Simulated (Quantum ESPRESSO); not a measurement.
# AlAs: the gap against the share of exact exchange, part 2 of 3

How does the gap of AlAs depend on the share of exact exchange in a hybrid functional?

Quantum ESPRESSO 7.5; DFT PBE, scalar-relativistic, plane waves, PseudoDojo norm-conserving pseudopotentials, table sr-pbe-0.4.1-standard (the session's first sound run).

So far, gap on the ground-state mesh (eV): step 2 (ground state) 1.44.

**3. Hybrid run, α = 0.01**

A share α of the semilocal exchange (in the screened form, of its short-range part) is replaced by exact exchange; cell, mesh and files are the same in all hybrid runs, which are listed by α.

This step: DFT HSE-type hybrid, scalar-relativistic, plane waves, PseudoDojo norm-conserving pseudopotentials, table sr-pbe-0.4.1-standard (Quantum ESPRESSO 7.5).

scf.in

```
&CONTROL
  calculation = 'scf'
  prefix      = 'x'
  outdir      = './tmp'
  pseudo_dir  = './pseudo'
  tprnfor     = .false.
  tstress     = .false.
/
&SYSTEM
  ibrav        = 0
  nat          = 2
  ntyp         = 2
  ecutwfc      = 84.0
  input_dft    = 'hse'
  occupations  = 'fixed'
  nbnd         = 11
  nqx1         = 3
  nqx2         = 3
  nqx3         = 3
  ecutfock     = 126
  exx_fraction = 0.01
/
&ELECTRONS
  conv_thr         = 1.0d-08
  mixing_beta      = 0.7
  electron_maxstep = 100
/
ATOMIC_SPECIES
 Al     26.9815  Al.upf
 As     74.9216  As.upf
CELL_PARAMETERS angstrom
     0.000000000    2.830400000    2.830400000
     2.830400000    0.000000000    2.830400000
     2.830400000    2.830400000    0.000000000
ATOMIC_POSITIONS crystal
 Al     0.000000000   0.000000000   0.000000000
 As     0.750000000   0.750000000   0.750000000
K_POINTS automatic
 6 6 6 0 0 0
```

Command:

```console
OMP_NUM_THREADS=1 mpirun -n 4 pw.x -nk 4 -in scf.in > scf.out
```

What it wrote:

```text
[banner, memory and clock lines left out]
Program PWSCF v.7.5

     IMPORTANT: XC functional enforced from input :
     Exchange-correlation= HSE
                           (   1   4  12   4   0   0   0)
     EXX-fraction              =        0.25
     Any further DFT definition will be discarded
     Please, verify this is what you really want

     EXX fraction changed:   0.01
     Message from routine setup :
     BEWARE: nonlinear core correction is not consistent with hybrid XC
     Message from routine setup:
     using ibrav=0 with symmetry is DISCOURAGED, use correct ibrav instead

     EXX: q-point mesh:     3    3    3
     EXX: setup a grid of 189 q-points centered on each k-point
     (set verbosity='high' to see the list)

     G-vector sticks info

     bravais-lattice index     =            0
     lattice parameter (alat)  =       7.5642  a.u.
     unit-cell volume          =     306.0343 (a.u.)^3
     number of atoms/cell      =            2
     number of atomic types    =            2
     number of electrons       =        18.00
     number of Kohn-Sham states=           11
     kinetic-energy cutoff     =      84.0000  Ry
     charge density cutoff     =     336.0000  Ry
     cutoff for Fock operator  =     126.0000  Ry
     scf convergence threshold =      1.0E-08
     mixing beta               =       0.7000
     number of iterations used =            8  plain     mixing
     Exchange-correlation= HSE
                           (   1   4  12   4   0   0   0)
     EXX-fraction              =        0.01

     celldm(1)=   7.564177  celldm(2)=   0.000000  celldm(3)=   0.000000
     celldm(4)=   0.000000  celldm(5)=   0.000000  celldm(6)=   0.000000

     crystal axes: (cart. coord. in units of alat)
               a(1) = (   0.000000   0.707107   0.707107 )
               a(2) = (   0.707107   0.000000   0.707107 )
               a(3) = (   0.707107   0.707107   0.000000 )

     reciprocal axes: (cart. coord. in units 2 pi/alat)
               b(1) = ( -0.707107  0.707107  0.707107 )
               b(2) = (  0.707107 -0.707107  0.707107 )
               b(3) = (  0.707107  0.707107 -0.707107 )

     PseudoPot. # 1 for Al read from file:
     ./pseudo/Al.upf
     Pseudo is Norm-conserving + core correction, Zval =  3.0
     Using radial grid of 1876 points,  6 beta functions with:
                l(1) =   0
                l(2) =   0
                l(3) =   1
                l(4) =   1
                l(5) =   2
                l(6) =   2

     PseudoPot. # 2 for As read from file:
     ./pseudo/As.upf
     Pseudo is Norm-conserving + core correction, Zval = 15.0
     Using radial grid of 1358 points,  6 beta functions with:
                l(1) =   0
                l(2) =   0
                l(3) =   1
                l(4) =   1
                l(5) =   2
                l(6) =   2

     atomic species   valence    mass     pseudopotential
     Al                3.00    26.98150     Al( 1.00)
     As               15.00    74.92160     As( 1.00)

     24 Sym. Ops. (no inversion) found

   Cartesian axes

     site n.     atom                  positions (alat units)
         1        Al     tau(   1) = (   0.0000000   0.0000000   0.0000000  )
         2        As     tau(   2) = (   1.0606602   1.0606602   1.0606602  )

     number of k points=    16
                       cart. coord. in units 2pi/alat
        k(    1) = (   0.0000000   0.0000000   0.0000000), wk =   0.0092593
        k(    2) = (   0.1178511   0.1178511  -0.1178511), wk =   0.0740741
        k(    3) = (   0.2357023   0.2357023  -0.2357023), wk =   0.0740741
        k(    4) = (  -0.3535534  -0.3535534   0.3535534), wk =   0.0370370
        k(    5) = (   0.2357023   0.0000000  -0.0000000), wk =   0.0555556
        k(    6) = (   0.3535534   0.1178511  -0.1178511), wk =   0.2222222
        k(    7) = (  -0.2357023  -0.4714045   0.4714045), wk =   0.2222222
        k(    8) = (  -0.1178511  -0.3535534   0.3535534), wk =   0.2222222
        k(    9) = (   0.0000000  -0.2357023   0.2357023), wk =   0.1111111
        k(   10) = (   0.4714045   0.0000000  -0.0000000), wk =   0.0555556
        k(   11) = (  -0.1178511  -0.5892557   0.5892557), wk =   0.2222222
        k(   12) = (  -0.0000000  -0.4714045   0.4714045), wk =   0.1111111
        k(   13) = (  -0.7071068   0.0000000   0.0000000), wk =   0.0277778
        k(   14) = (  -0.2357023  -0.4714045   0.7071068), wk =   0.2222222
        k(   15) = (  -0.1178511  -0.3535534   0.5892557), wk =   0.2222222
        k(   16) = (  -0.7071068   0.2357023   0.0000000), wk =   0.1111111

     Dense  grid:    31879 G-vectors     FFT dimensions: (  45,  45,  45)

     EXX: ACE will be initialized later

     Initial potential from superposition of free atoms

     starting charge      17.9973, renormalised to      18.0000
     Starting wfcs are   13 randomized atomic wfcs

     per-process dynamical memory:    27.0 Mb

     Self-consistent Calculation

     iteration #  1     ecut=    84.00 Ry     beta= 0.70
     Davidson diagonalization with overlap
     ethr =  1.00E-02,  avg # of iterations =  3.4

     Threshold (ethr) on eigenvalues was too large:
     Diagonalizing with lowered threshold

     Davidson diagonalization with overlap
     ethr =  3.47E-04,  avg # of iterations =  2.9

     total energy              =    -216.82832948 Ry
     estimated scf accuracy    <       0.06443003 Ry

     iteration #  2     ecut=    84.00 Ry     beta= 0.70
     Davidson diagonalization with overlap
     ethr =  3.58E-04,  avg # of iterations =  2.0

     total energy              =    -216.83771452 Ry
     estimated scf accuracy    <       0.00615879 Ry

     iteration #  3     ecut=    84.00 Ry     beta= 0.70
     Davidson diagonalization with overlap
     ethr =  3.42E-05,  avg # of iterations =  3.8

     total energy              =    -216.83887139 Ry
     estimated scf accuracy    <       0.00033863 Ry

     iteration #  4     ecut=    84.00 Ry     beta= 0.70
     Davidson diagonalization with overlap
     ethr =  1.88E-06,  avg # of iterations =  4.0

     total energy              =    -216.83889314 Ry
     estimated scf accuracy    <       0.00001455 Ry

     iteration #  5     ecut=    84.00 Ry     beta= 0.70
     Davidson diagonalization with overlap
     ethr =  8.08E-08,  avg # of iterations =  2.6

     total energy              =    -216.83889748 Ry
     estimated scf accuracy    <       0.00000100 Ry

     iteration #  6     ecut=    84.00 Ry     beta= 0.70
     Davidson diagonalization with overlap
     ethr =  5.54E-09,  avg # of iterations =  2.2

     total energy              =    -216.83889762 Ry
[...]
5.6252   9.7905  11.3782

          k = 0.0000-0.2357 0.2357 (  3983 PWs)   bands (ev):

   -27.9472 -27.9469 -27.9467 -27.9361 -27.9359  -4.6839   3.1986   4.8254
     6.1652  10.1789  11.2685

          k = 0.4714 0.0000-0.0000 (  3992 PWs)   bands (ev):

   -27.9480 -27.9459 -27.9459 -27.9365 -27.9354  -4.0806   2.2187   4.7143
     4.7143   8.5004   9.5111

          k =-0.1179-0.5893 0.5893 (  3996 PWs)   bands (ev):

   -27.9478 -27.9458 -27.9457 -27.9365 -27.9354  -3.5729   1.4225   3.7151
     4.5934   8.6000  10.2357

          k =-0.0000-0.4714 0.4714 (  3977 PWs)   bands (ev):

   -27.9472 -27.9462 -27.9459 -27.9362 -27.9357  -3.5360   1.4558   2.9853
     4.9708   9.1037  12.8469

          k =-0.7071 0.0000 0.0000 (  3984 PWs)   bands (ev):

   -27.9481 -27.9455 -27.9455 -27.9367 -27.9352  -3.3992   1.0797   4.3328
     4.3328   7.9415   8.8064

          k =-0.2357-0.4714 0.7071 (  3985 PWs)   bands (ev):

   -27.9474 -27.9463 -27.9460 -27.9363 -27.9356  -3.8946   1.8695   3.7871
     4.8593  10.1772  11.0581

          k =-0.1179-0.3536 0.5893 (  3968 PWs)   bands (ev):

   -27.9470 -27.9466 -27.9457 -27.9362 -27.9357  -3.5356   1.3867   3.3353
     4.4799  10.4426  11.0966

          k =-0.7071 0.2357 0.0000 (  3980 PWs)   bands (ev):

   -27.9475 -27.9461 -27.9455 -27.9364 -27.9355  -3.3755   1.3173   3.5720
     3.8178   9.6784  10.6272

     highest occupied, lowest unoccupied level (ev):     6.5056    7.9415

!    total energy              =    -216.83889766 Ry
     estimated scf accuracy    <          7.8E-10 Ry

     convergence has been achieved in   8 iterations

     Using ACE for calculation of exact exchange

     EXX grid:     7391 G-vectors     FFT dimensions: (  27,  27,  27)
     ACE projected onto    11 (nbndproj) and applied to    11 (nbnd) bands

     EXX: now go back to refine exchange calculation

     per-process dynamical memory:   680.3 Mb

     Self-consistent Calculation

     iteration #  1     ecut=    84.00 Ry     beta= 0.70
     Davidson diagonalization with overlap
     ethr =  1.30E-10,  avg # of iterations =  8.2

     total energy              =    -216.56274751 Ry
     estimated scf accuracy    <       0.00001920 Ry

     iteration #  2     ecut=    84.00 Ry     beta= 0.70
     Davidson diagonalization with overlap
     ethr =  1.07E-07,  avg # of iterations =  2.0

     total energy              =    -216.56275028 Ry
     estimated scf accuracy    <       0.00000008 Ry

     iteration #  3     ecut=    84.00 Ry     beta= 0.70
     Davidson diagonalization with overlap
     ethr =  4.57E-10,  avg # of iterations =  4.7

     total energy              =    -216.56275040 Ry
     estimated scf accuracy    <       0.00000007 Ry

     iteration #  4     ecut=    84.00 Ry     beta= 0.70
     Davidson diagonalization with overlap
     ethr =  3.77E-10,  avg # of iterations =  2.0

     End of self-consistent calculation

          k = 0.0000 0.0000 0.0000 (  3943 PWs)   bands (ev):

[...]
k = 0.1179 0.1179-0.1179 (  3975 PWs)   bands (ev):

[...]
k = 0.2357 0.2357-0.2357 (  3960 PWs)   bands (ev):

[...]
k =-0.3536-0.3536 0.3536 (  3996 PWs)   bands (ev):

[...]
k = 0.2357 0.0000-0.0000 (  3947 PWs)   bands (ev):

[...]
k = 0.3536 0.1179-0.1179 (  3970 PWs)   bands (ev):

[...]
k =-0.2357-0.4714 0.4714 (  3982 PWs)   bands (ev):

[...]
k =-0.1179-0.3536 0.3536 (  3981 PWs)   bands (ev):

[...]
k = 0.0000-0.2357 0.2357 (  3983 PWs)   bands (ev):

[...]
k = 0.4714 0.0000-0.0000 (  3992 PWs)   bands (ev):

[...]
k =-0.1179-0.5893 0.5893 (  3996 PWs)   bands (ev):

[...]
k =-0.0000-0.4714 0.4714 (  3977 PWs)   bands (ev):

[...]
k =-0.7071 0.0000 0.0000 (  3984 PWs)   bands (ev):

[...]
k =-0.2357-0.4714 0.7071 (  3985 PWs)   bands (ev):

[...]
k =-0.1179-0.3536 0.5893 (  3968 PWs)   bands (ev):

[...]
k =-0.7071 0.2357 0.0000 (  3980 PWs)   bands (ev):

[...]
highest occupied, lowest unoccupied level (ev):     6.4826    7.9496

!    total energy              =    -216.56275040 Ry
     estimated scf accuracy    <          9.2E-09 Ry

     convergence has been achieved in   4 iterations

     Using ACE for calculation of exact exchange
     ACE projected onto    11 (nbndproj) and applied to    11 (nbnd) bands

     total energy              =    -216.56275051 Ry
     Harris-Foulkes estimate   =    -216.56275051 Ry
     est. exchange err (dexx)  =       0.00000011 Ry
     - averaged Fock potential =       0.32448227 Ry
     + Fock energy (ACE)       =      -0.16223494 Ry

     EXX: now go back to refine exchange calculation

     per-process dynamical memory:   677.3 Mb

     Self-consistent Calculation

     iteration #  1     ecut=    84.00 Ry     beta= 0.70
     Davidson diagonalization with overlap
     ethr =  3.77E-10,  avg # of iterations =  2.0

     End of self-consistent calculation

          k = 0.0000 0.0000 0.0000 (  3943 PWs)   bands (ev):

[...]
k = 0.1179 0.1179-0.1179 (  3975 PWs)   bands (ev):

[...]
k = 0.2357 0.2357-0.2357 (  3960 PWs)   bands (ev):

[...]
k =-0.3536-0.3536 0.3536 (  3996 PWs)   bands (ev):

[...]
k = 0.2357 0.0000-0.0000 (  3947 PWs)   bands (ev):

[...]
k = 0.3536 0.1179-0.1179 (  3970 PWs)   bands (ev):

[...]
k =-0.2357-0.4714 0.4714 (  3982 PWs)   bands (ev):

[...]
k =-0.1179-0.3536 0.3536 (  3981 PWs)   bands (ev):

[...]
k = 0.0000-0.2357 0.2357 (  3983 PWs)   bands (ev):

   -27.9748 -27.9744 -27.9744 -27.9636 -27.9632  -4.7491   3.1701   4.8035
     6.1434  10.1971  11.2833

          k = 0.4714 0.0000-0.0000 (  3992 PWs)   bands (ev):

   -27.9758 -27.9738 -27.9738 -27.9642 -27.9631  -4.1437   2.1847   4.6864
     4.6864   8.5126   9.5259

          k =-0.1179-0.5893 0.5893 (  3996 PWs)   bands (ev):

   -27.9754 -27.9734 -27.9733 -27.9639 -27.9628  -3.6331   1.3833   3.6871
     4.5643   8.6110  10.2493

          k =-0.0000-0.4714 0.4714 (  3977 PWs)   bands (ev):

   -27.9750 -27.9740 -27.9738 -27.9639 -27.9633  -3.5971   1.4184   2.9541
     4.9439   9.1177  12.8654

          k =-0.7071 0.0000 0.0000 (  3984 PWs)   bands (ev):

   -27.9759 -27.9730 -27.9730 -27.9639 -27.9627  -3.4584   1.0381   4.3019
     4.3019   7.9497   8.8195

          k =-0.2357-0.4714 0.7071 (  3985 PWs)   bands (ev):

   -27.9749 -27.9738 -27.9736 -27.9638 -27.9629  -3.9561   1.8331   3.7596
     4.8364  10.1894  11.0749

          k =-0.1179-0.3536 0.5893 (  3968 PWs)   bands (ev):

   -27.9747 -27.9742 -27.9733 -27.9637 -27.9631  -3.5958   1.3481   3.3057
     4.4554  10.4547  11.1135

          k =-0.7071 0.2357 0.0000 (  3980 PWs)   bands (ev):

   -27.9750 -27.9737 -27.9730 -27.9639 -27.9628  -3.4346   1.2779   3.5422
     3.7908   9.6879  10.6424

     highest occupied, lowest unoccupied level (ev):     6.4823    7.9497

!    total energy              =    -216.56275051 Ry
     estimated scf accuracy    <          9.3E-09 Ry

     convergence has been achieved in   1 iterations

     Using ACE for calculation of exact exchange
     ACE projected onto    11 (nbndproj) and applied to    11 (nbnd) bands

!!   total energy              =    -216.56275051 Ry
     Harris-Foulkes estimate   =    -216.56275052 Ry
     est. exchange err (dexx)  =          9.6E-11 Ry
     - averaged Fock potential =       0.32447089 Ry
     + Fock energy (ACE)       =      -0.16223595 Ry

     EXX self-consistency reached

     XML data file, charge density, pseudopotentials, collected wavefunctions
```

Wall time 24 s (4 MPI ranks of AMD EPYC 7R43, shared host); peak memory 0.69 GiB; 94 s of CPU time.

Numbers from this step:

| Property | Result |
| --- | --- |
| free energy | -2946.4863 eV |
| energy per atom | -1473.2432 eV |
| gap on the mesh of this run | 1.467 eV |

At α = 0.01 the gap is 1.467 eV.

**4. Hybrid run, α = 0.05**

Against step 3, at the same geometry, the exact exchange changes.

scf.in, as its differences from that of step 3:

```diff
@@ -20,3 +20,3 @@
   ecutfock     = 126
-  exx_fraction = 0.01
+  exx_fraction = 0.05
 /
```

What it wrote:

```text
[banner, memory and clock lines left out]
Program PWSCF v.7.5

     IMPORTANT: XC functional enforced from input :
     Exchange-correlation= HSE
                           (   1   4  12   4   0   0   0)
     EXX-fraction              =        0.25
     Any further DFT definition will be discarded
     Please, verify this is what you really want

     EXX fraction changed:   0.05
     Message from routine setup :
     BEWARE: nonlinear core correction is not consistent with hybrid XC
[...]
estimated scf accuracy    <          2.5E-10 Ry

     convergence has been achieved in   1 iterations

     Using ACE for calculation of exact exchange
     ACE projected onto    11 (nbndproj) and applied to    11 (nbnd) bands

!!   total energy              =    -215.45873763 Ry
     Harris-Foulkes estimate   =    -215.45873763 Ry
     est. exchange err (dexx)  =          5.0E-10 Ry
     - averaged Fock potential =       1.62187436 Ry
     + Fock energy (ACE)       =      -0.81093763 Ry

     EXX self-consistency reached

     XML data file, charge density, pseudopotentials, collected wavefunctions
```

The job ended after 31 s (4 MPI ranks; peak memory 0.69 GiB).

At α = 0.05 the gap is 1.593 eV, +126 meV from α = 0.01.

**5. Hybrid run, α = 0.1**

The geometry of step 4 again, with the exact exchange changed.

scf.in, as its differences from that of step 4:

```diff
@@ -20,3 +20,3 @@
   ecutfock     = 126
-  exx_fraction = 0.05
+  exx_fraction = 0.1
 /
```

What it wrote:

```text
[banner, memory and clock lines left out]
Program PWSCF v.7.5

     IMPORTANT: XC functional enforced from input :
     Exchange-correlation= HSE
                           (   1   4  12   4   0   0   0)
     EXX-fraction              =        0.25
     Any further DFT definition will be discarded
     Please, verify this is what you really want

     EXX fraction changed:   0.10
     Message from routine setup :
     BEWARE: nonlinear core correction is not consistent with hybrid XC
[...]
estimated scf accuracy    <          1.3E-09 Ry

     convergence has been achieved in   2 iterations

     Using ACE for calculation of exact exchange
     ACE projected onto    11 (nbndproj) and applied to    11 (nbnd) bands

!!   total energy              =    -214.08002166 Ry
     Harris-Foulkes estimate   =    -214.08002166 Ry
     est. exchange err (dexx)  =          7.6E-09 Ry
     - averaged Fock potential =       3.24255987 Ry
     + Fock energy (ACE)       =      -1.62128273 Ry

     EXX self-consistency reached

     XML data file, charge density, pseudopotentials, collected wavefunctions
```

It took 31 s on 4 MPI ranks; peak memory 0.69 GiB; 2.1 min of CPU time.

At α = 0.1 the gap is 1.755 eV, +162 meV from α = 0.05.

**6. Hybrid run, α = 0.15**

The geometry of step 5 again, with the exact exchange changed.

scf.in, as its differences from that of step 5:

```diff
@@ -20,3 +20,3 @@
   ecutfock     = 126
-  exx_fraction = 0.1
+  exx_fraction = 0.15
 /
```

What it wrote:

```text
[banner, memory and clock lines left out]
Program PWSCF v.7.5

     IMPORTANT: XC functional enforced from input :
     Exchange-correlation= HSE
                           (   1   4  12   4   0   0   0)
     EXX-fraction              =        0.25
     Any further DFT definition will be discarded
     Please, verify this is what you really want

     EXX fraction changed:   0.15
     Message from routine setup :
     BEWARE: nonlinear core correction is not consistent with hybrid XC
[...]
estimated scf accuracy    <          2.1E-09 Ry

     convergence has been achieved in   1 iterations

     Using ACE for calculation of exact exchange
     ACE projected onto    11 (nbndproj) and applied to    11 (nbnd) bands

!!   total energy              =    -212.70275799 Ry
     Harris-Foulkes estimate   =    -212.70275799 Ry
     est. exchange err (dexx)  =          3.6E-09 Ry
     - averaged Fock potential =       4.86212908 Ry
     + Fock energy (ACE)       =      -2.43106890 Ry

     EXX self-consistency reached

     XML data file, charge density, pseudopotentials, collected wavefunctions
```

It took 39 s on 4 MPI ranks; peak memory 0.69 GiB.

At α = 0.15 the gap is 1.922 eV, +166 meV from α = 0.1.

**7. Hybrid run, α = 0.2**

Against step 6, at the same geometry, the exact exchange changes.

scf.in, as its differences from that of step 6:

```diff
@@ -20,3 +20,3 @@
   ecutfock     = 126
-  exx_fraction = 0.15
+  exx_fraction = 0.2
 /
```

What it wrote:

```text
[banner, memory and clock lines left out]
Program PWSCF v.7.5

     IMPORTANT: XC functional enforced from input :
     Exchange-correlation= HSE
                           (   1   4  12   4   0   0   0)
     EXX-fraction              =        0.25
     Any further DFT definition will be discarded
     Please, verify this is what you really want

     EXX fraction changed:   0.20
     Message from routine setup :
     BEWARE: nonlinear core correction is not consistent with hybrid XC
[...]
estimated scf accuracy    <          1.8E-09 Ry

     convergence has been achieved in   1 iterations

     Using ACE for calculation of exact exchange
     ACE projected onto    11 (nbndproj) and applied to    11 (nbnd) bands

!!   total energy              =    -211.32695520 Ry
     Harris-Foulkes estimate   =    -211.32695520 Ry
     est. exchange err (dexx)  =          1.1E-09 Ry
     - averaged Fock potential =       6.48059072 Ry
     + Fock energy (ACE)       =      -3.24030153 Ry

     EXX self-consistency reached

     XML data file, charge density, pseudopotentials, collected wavefunctions
```

Run time: 45 s. Hardware: 4 MPI ranks; peak memory 0.69 GiB; 3 min of CPU time.

At α = 0.2 the gap is 2.092 eV, +171 meV from α = 0.15.

(Continued in part 3 of 3.)

[Launcher and loader lines and one remark on files are left out of these logs.]

[Logs are printed without paths, hosts, clocks, repeated set-up lines and the standing remarks that a program may print on its own settings, such as how far it seeks lower states.]

[Hosts, paths, dates, database ids (printed as entryN), source tags and the programs' standing remarks are cut or masked in the printed files.]
